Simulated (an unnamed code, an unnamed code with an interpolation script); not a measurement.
Rows from a G0W0 calculation on MgIn2S4 (Fd-3m) (unnamed code; G0W0 on LDA, plane waves, PAW; PAW set soft_1; 2×2×2 mesh, 799 empty bands, screening to 110 eV, PAW set soft_1 files), in eV. Spin-orbit coupling is left out.

| row | Σx | Σc | Vxc | Z |
| --- | --- | --- | --- | --- |
| A | -8.23 | -3.69 | -12.44 | 0.79 |
| B | -19.02 | 2.19 | -16.34 | 0.75 |
| C | -7.11 | -4.24 | -12.00 | 0.79 |
| D | -18.94 | 2.16 | -16.29 | 0.75 |
| E | -18.37 | 2.31 | -15.56 | 0.75 |
| F | -10.06 | -3.99 | -14.70 | 0.79 |

Question: Which rows are filled states and which are empty ones, and how can one tell?

Filled: B, D and E. Empty: A, C and F. The sign of Σc tells: for a filled state bare exchange, which holds its interaction with itself, lies below Vxc (Σx − Vxc is -2.6 eV or lower here) and screening gives part back as a positive Σc. For an empty state Σx lies above Vxc (+4.2 eV or more) and the Coulomb hole leaves Σc negative.

Measured cost: 15 s on 1 × NVIDIA H100 80GB HBM3 (shared by up to 6 runs) with 2 threads of AMD EPYC 7R13 (Zen 3), shared host (unnamed code, G0W0, LDA, MgIn2S4, 14 atoms, k-mesh 2×2×2, cutoff 420 eV, 799 empty bands, screening cutoff 110 eV, contour deformation).

[Runs of the session that timed out or met a known fault of the program may be left out.]

[Hosts, paths, dates, database ids (printed as entryN), source tags and the programs' standing remarks are cut or masked in the printed files.]
